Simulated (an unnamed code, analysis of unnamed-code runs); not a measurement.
# Charge state −1 of V_Li in LiCl (Fm-3m), part 2 of 2

Aim: the structure, spin and electronic states of V_Li in LiCl (Fm-3m) with charge −1. The model is a cell of 54 host atoms with 1 Li taken out.

unnamed code; plane-wave PAW DFT, PBE; relaxation and single points of a defect supercell at fixed charge in a uniform background.

So far: The structure; Relaxation, PBE.

### Step 3. Single point on the relaxed structure

Level of this step: plane-wave PAW DFT, PBE; single point of a charged defect supercell on the structure relaxed with PBE; PAW set soft_1 (unnamed code).

Defect states can disperse in a cell of this size, so the energy is taken again at a 2×2×2 shifted mesh, on the relaxed structure. This run also reports how far each state near the gap is spread.

The sampling is now a 2×2×2 shifted mesh.

File qm1.point/input.yaml:

```yaml
crystal:
  checkpoint: "../qm1.relax_smeared.run"
  host: checkpoint
total_charge: -1
basis:
  ecutwfc: 420
  xc_grid: 2
hamiltonian:
  xc: pbe
  pseudopotentials: { kind: paw, paw: { folder: soft_1 } }
kpoints:
  mp_grid: { grid: [2, 2, 2], shift: [0.5, 0.5, 0.5] }
scf:
  occupations: { method: fermi_dirac, width: 0.01 }
  max_iter: 60
output:
  forces: true
  eigenvalues: true
  charged_corrections:
    epsilon: 3.15
    static_epsilon: 9.35
    defect_position: [0.666667, 0.666667, 0.333333]
  eigenstates: { localisation: true }
  populations: true
  band_densities: [{ bands: [v1, v1] }, { bands: [c1, c1] }]
  write_density: true
  write_potential: true
  volumetric_format: npy
  elf: true
checkpoint:
  read: "../qm1.relax_smeared.run"
  write: "../qm1.point.run"
  compress: false
  write_wavefunctions: false
  write_every: 100000
```

Launch:

```console
$ dft run input.yaml --threads 4 --pin off --max-ram 7536MiB --backend cpu --events-out ev --progress --plain --runs-dir out
```

Numbers of over 12 decimals in the logs are rounded to 6 here.

What it wrote:

```text
[...]
crystal.checkpoint: the structure is that of <dir>, a `relax` run, at its step 4: its result, under pbe at a charge of -1 e; 53 atoms read, 0 with a starting moment; crystal.structure_sha256 for this input is
[...]
Crystal: 53 atoms, lattice volume = 921.567 Å³
Basis set: ecut = 420 eV, 18053 PW (Γ), exchange–correlation on 150×150×150 points (8 copies of the dense FFT grid, shifted against one another)
Bands: 187, of which v1, the nominal top of the filled ones, is band 134 counted from 1 (133 counted from 0)
Symmetry: 1 space group operations
[...]
k-points: 4 of 8 (time reversal used)
[...]
SCF iter   6: F=-34560.589912 eV  HF=-34560.589912 eV  |F-HF|=2.17e-9  |Δ(HF+E_count)|=   2.24e-7  Δρ=8.83e-7  dr2=1.16e-8  ethr=3.15e-11  ⟨swp⟩=7.5  Hψ=4374  notcnv=0
SCF 1 converged in 6 iterations: F = -34560.589912 eV  dr2 = 1.16e-8
[...]
SCF converged after 6 iterations
Free energy (F): -34560.589912 eV
[...]
Internal energy: -34560.589912 eV  (E = F + TS)
E sigma→0 (E₀):  -34560.589912 eV
Fermi energy:    4.765100 eV
[...]
--- Forces (eV/Å), atoms counted from 1 ---
  atom   1  Li     0.00084607    -0.00312900     0.00256233
  atom   2  Cl    -0.00389712    -0.00385872     0.00298883
  [... 25 atoms left out ...]
  atom  28  Cl     0.00021242    -0.00398715     0.03616430
  [... 3 atoms left out ...]
  atom  32  Cl    -0.00193861     0.03547167    -0.00099299
  atom  33  Li    -0.00235821    -0.00082566     0.00248323
  atom  34  Cl    -0.03318733     0.00063320    -0.00006060
  atom  35  Li     0.00033104    -0.00534805     0.00011687
  [... 3 atoms left out ...]
  atom  39  Li     0.00237333     0.00077473    -0.00148315
  [... 4 atoms left out ...]
  atom  44  Cl     0.03369929    -0.00241372     0.00293605
  [... 1 atom left out ...]
  atom  46  Cl    -0.00120256    -0.03185993    -0.00088865
  atom  47  Li     0.00115642     0.00144618    -0.00047338
  [... 2 atoms left out ...]
  atom  50  Cl    -0.00113470    -0.00017579    -0.03393507
  [... 3 atoms left out ...]
  max |Σ_I F_I| component: 1.99e-6 eV/Å
--- Charged-cell corrections in eV (Makov–Payne, q = -1.000 e, ε = 3.150 of the electrons, 9.350 with the ions) ---
[...]
E_corr1          = +0.678384  (monopole, q²α_M/2εL)
  F Makov-Payne    = n/a  (the rows are of the electrons' constant alone; dft place-levels tells what screens the charge)
[...]
--- Band table (eV) ---
[...]
[... further k-points left out ...]
--- Löwdin populations: 53 sites ---
  site symbol       q [e]
     0     Li      2.3279
     1     Cl      7.6275
  [... 25 atoms left out ...]
    27     Cl      7.6339
  [... 3 atoms left out ...]
    31     Cl      7.6339
    32     Li      2.3222
    33     Cl      7.6338
    34     Li      2.3222
  [... 3 atoms left out ...]
    38     Li      2.3222
  [... 4 atoms left out ...]
    43     Cl      7.6339
  [... 1 atom left out ...]
    45     Cl      7.6338
    46     Li      2.3222
  [... 2 atoms left out ...]
    49     Cl      7.6338
  [... 3 atoms left out ...]
  spilling = 0.005997 (of n_electrons = 268.000000)
--- Band densities, each state counted as filled ---
  window                                       electrons  max residual (eV)  cut levels
  bands: [v1, v1]                               2.000000             2.5e-9           1
  bands: [c1, c1]                               2.000000             5.3e-5           0
```

It took 69 s on 4 threads of Arm Neoverse V1, shared host; peak memory 3.1 GiB.

Reading the cycles: dr2 is the Hartree energy of the density residual (eV), the measure of convergence; HF is the Harris–Foulkes estimate of the energy, which meets the free energy F at convergence.

Under PBE at a 2×2×2 shifted mesh the largest force component on this structure is 0.04 eV/Å.

From eigenstates.tsv, first k-point; energies on the run's zero. The participation number counts the atoms that a state is spread over, of 53; bands count from 0.

```tsv
spin	band	energy (eV)	occupation	participation	largest share on	share
both	128	1.351	2.00	15.5	Cl6	0.16
both	129	1.352	2.00	15.5	Cl6	0.16
both	130	1.470	2.00	13.5	Cl28	0.15
both	131	1.470	2.00	13.5	Cl34	0.14
both	132	1.520	2.00	21.1	Cl32	0.10
both	133	1.520	2.00	21.0	Cl50	0.09
both	134	7.985	0.00	51.5	Cl6	0.03
both	135	8.323	0.00	51.8	Li25	0.02
both	136	8.650	0.00	48.8	Li5	0.03
both	137	8.710	0.00	47.1	Cl22	0.03
both	138	8.710	0.00	47.1	Cl36	0.03
```

Under PBE at the first k-point of a 2×2×2 shifted mesh, the highest filled state is spread over 21 of 53 atoms, and the lowest empty one, 6.46 eV above it, is spread over 51 of 53 atoms.

Valence electrons by atom (Löwdin), nearest atoms first, with the excess over far atoms of the same element, which can also hold differences between inequivalent host sites (the log counts sites from 0):

```tsv
atom	distance from the centre (Å)	electrons	excess
Cl46	2.67	7.634	0.007
Cl34	2.67	7.634	0.007
Cl28	2.68	7.634	0.007
Cl32	2.68	7.634	0.007
Cl44	2.68	7.634	0.007
Cl50	2.68	7.634	0.007
Li35	3.55	2.322	-0.003
Li47	3.55	2.322	-0.003
```

Smooth density of the highest filled band in the ac plane at fractional y = 0.667, through the centre, with atoms of Li within 0.45 Å of it.

Values in units of 1e-3 Å⁻³, 13 rows by 16 columns, each cell a mean:
```
0.1 0.2 0.3 0.2 0.1 0.0 0.0 0.1 0.2 0.2 0.1 0.1 0.1 0.2 0.2 0.0
0.2 0.3 0.2 0.4 0.3 0.1 0.1 0.1 0.2 0.3 0.1 0.1 0.1 0.2 0.4 0.2
0.1 0.4 0.3 0.2 0.3 0.1 0.3 0.3 0.1 0.2 0.1 0.2 0.3 0.1 0.1 0.1
0.0 0.2 0.3 0.2 0.2 0.1 0.1 0.2 0.1 0.1 0.1 0.1 0.3 0.2 0.1 0.0
0.0 0.0 0.1 0.1 0.1 0.0 0.1 0.1 0.3 0.2 0.1 0.1 0.1 0.1 0.1 0.0
0.1 0.1 0.2 0.4 0.2 0.1 0.1 0.3 0.9 1.0 0.3 0.2 0.1 0.2 0.4 0.2
0.1 0.3 0.1 0.2 0.2 0.1 0.6 0.8 0.6 1.0 0.5 0.8 1.0 0.2 0.2 0.1
0.1 0.3 0.3 0.1 0.1 0.1 0.6 1.2 0.8 0.3 0.2 0.5 1.4 0.9 0.2 0.1
0.1 0.1 0.1 0.1 0.1 0.1 0.1 0.4 0.5 0.2 0.0 0.1 0.3 0.5 0.2 0.1
0.1 0.1 0.2 0.3 0.2 0.0 0.1 0.4 1.3 1.1 0.2 0.2 0.4 1.0 1.0 0.3
0.1 0.2 0.1 0.2 0.3 0.1 0.2 0.2 0.6 1.2 0.6 0.7 0.8 0.7 0.9 0.4
0.1 0.3 0.3 0.1 0.1 0.1 0.3 0.4 0.2 0.2 0.2 0.6 1.3 0.6 0.2 0.1
0.0 0.1 0.2 0.1 0.0 0.0 0.1 0.2 0.1 0.1 0.1 0.1 0.3 0.3 0.1 0.1
```
Columns run along a (10.9 Å), rows up along c (10.9 Å). Atoms in or near the plane, at fractional coordinates: Li at (0.99, 0.01), Li at (0.99, 0.33), Li at (0.00, 0.67), Li at (0.33, 0.00), Li at (0.34, 0.33), Li at (0.34, 0.66), Li at (0.67, 0.01), Li at (0.67, 0.66).

Smooth density of the lowest empty band in the ac plane at fractional y = 0.667, through the centre, with atoms of Li within 0.45 Å of it.

Ten steps, logarithmic in the rise over the least value, from '_' (0.54 × 1e-3 Å⁻³) to '@' (5.38 × 1e-3 Å⁻³), each cell a mean:
```
%%%%@@@@@@@@%%@@%%##%%%%############%%######******************
%%@@@@@@@@@@%%%%%%%%%%%%%%%%%%######%%%%%%%%%%%%%%##########%%
@@@@@@@@@@@@@@%%%%%%@@@@@@%%%%%%%%%%%%%%@@@@@@@@%%%%######%%%%
%%@@@@@@@@@@@@@@@@@@%%%%%%%%%%%%%%%%%%%%@@@@@@%%%%%%%%%%%%%%%%
%%%%%%@@@@@@@@@@@@@@@@%%%%%%%%%%%%%%@@@@@@@@%%%%%%%%%%%%%%%%@@
@@@@%%%%@@@@@@@@@@@@@@%%%%######%%%%@@@@@@@@%%%%%%%%%%%%%%%%%%
##%%@@%%%%@@@@@@@@%%%%######****########%%%%%%%%######%%%%##%%
@@##%%@@%%%%@@@@%%##%%##++**********++++%%##**############**@@
@@%%%%@@@@%%%%%%%%**%%@@**++++++++++++--##%%++****************
**##%%@@%%%%%%######++**++++++++++++++====++++++****++********
####%%%%%%%%%%####****++++++++++==========++++******++++++****
**####%%%%%%%%####**++++++++++====--------==++++****++++++****
######%%%%%%%%%%##****++++++==----::......::--==++++**********
####%%%%%%%%@@%%%%##**++++====--::....______..::==++++********
**%%%%%%%%%%@@@@%%**++========::........________::==++++++++++
####%%@@@@@@@@@@%%##%%%%======--..______________..::==++==**@@
####%%@@@@@@%%%%%%##**%%**++++==--..______________..--======**
++##%%@@@@%%%%%%%%%%##++++++**++==--..______......::--====++==
**##%%%%%%%%%%%%######**********++==--::..__....::::--====++++
++**##%%%%%%%%%%####******++++****++++==--::::::::--====++++++
****####%%%%%%%%%%##******++++++****++++====----======++++++++
**######%%%%%%%%%%####****++++++******++==========++++++++++++
++##%%%%%%%%@@@@%%##**++************++++##++==++++++++++++**##
%%##%%%%%%%%@@@@%%%%@@##**********##**++%%%%--++++++++**++**@@
```
Columns run along a (10.9 Å), rows up along c (10.9 Å). Atoms in or near the plane, at fractional coordinates: Li at (0.99, 0.01), Li at (0.99, 0.33), Li at (0.00, 0.67), Li at (0.33, 0.00), Li at (0.34, 0.33), Li at (0.34, 0.66), Li at (0.67, 0.01), Li at (0.67, 0.66).

Valence density in the ac plane at fractional y = 0.667, through the centre, with atoms of Li within 0.45 Å of it. It is the smooth field of the valence electrons, not physical close to the nuclei.

Ten steps, logarithmic in the rise over the least value, from '_' (0.0 e/Å³) to '@' (6.5 e/Å³), each cell a mean:
```
%%**..............++%%%%==............::**%%++............::**
::..................::--::................::..................
..............................................................
..............................................................
..............................................................
..............................................................
==................====::..............--==::..............--**
@@**..............##@@%%--............##@@%%--............++@@
@@##--............==%%@@**............==%%@@**............::**
----................--++--..............--++--................
..............................................................
........................................__....................
................................____________..................
................................______________................
==................++**==........________________..........==**
@@++..............##@@@@==....________________________....**@@
@@**::............==%%%%**......______________________....--##
--::..................--::..........________________..........
......................................______________..........
........................................____________..........
..........................................__..................
..............................................................
++..............::++++::..............**##++..............++##
@@**............::%%@@%%::............**@@@@++............**@@
```
Columns run along a (10.9 Å), rows up along c (10.9 Å). Atoms in or near the plane, at fractional coordinates: Li at (0.99, 0.01), Li at (0.99, 0.33), Li at (0.00, 0.67), Li at (0.33, 0.00), Li at (0.34, 0.33), Li at (0.34, 0.66), Li at (0.67, 0.01), Li at (0.67, 0.66).

From the caveats of place-levels on the PBE run of this state at a 2×2×2 shifted mesh, each cut to its opening words:

- charge −1: it parts from the run at its places by a charge that spreads by about 3.3 Å along one vector (1.5 Å or more is wide), by its potential at epsilon 3.15, taken [...]
- charge −1: its alignment with the host at atomic sites is doubtful: the cell is too small to show whether the defect's potential has decayed: take a larger one

### Step 4. What came out

| Quantity | Value |
| --- | --- |
| charge | −1 |
| total moment | none, the run has no spin polarisation |
| energy gained in the first finished relaxation of this state as set up | 0.51 eV, from the randomly displaced start |
| largest displacement from the ideal sites | 0.10 Å |
| atoms nearest to the centre | Cl 2.67, Cl 2.67, Cl 2.68, Cl 2.68, Cl 2.68, Cl 2.68 Å |
| highest filled state at the first k-point | spread over 21 of 53 atoms |
| lowest empty state at the first k-point | 6.46 eV above it, spread over 51 of 53 atoms |

At charge −1 the cell relaxes by 0.51 eV from its start (a figure that depends in part on that start) in its first finished relaxation; after the last one (PBE) atoms stand up to 0.10 Å from the ideal sites; at the first k-point the highest filled state is spread over 21 of 53 atoms and the lowest empty one lies 6.46 eV above it. place-levels (PBE) holds charge −1 at 0 μB, and puts (0/−1) at 0.24 eV above the valence top, with a gap of 6.26 eV. The energy fell by 0.512 eV from the randomly displaced start; against the sites as typed, Cl28 ends farthest off, by 0.10 Å, once the mean shift is taken out. Against a neutral run at the same places, place-levels reads the difference in charge as wide (3.31 Å where it is widest against the cell, wide from 1.54 Å); the carrier so read can be that of either run. Keep in mind: PBE makes the gap too small and tends to spread out bound carriers.

[Logs are printed without paths, hosts, clocks, repeated set-up lines and the standing remarks that a program may print on its own settings, such as how far it seeks lower states.]

[Hosts, paths, dates, database ids (printed as entryN), source tags and the programs' standing remarks are cut or masked in the printed files.]

[A defect's name tells the site on which it was built; relaxed atoms can leave that site.]

[For some hosts the program warned that the k-mesh of the response run may be too coarse for force constants and the static dielectric constant; such warnings are not shown here.]
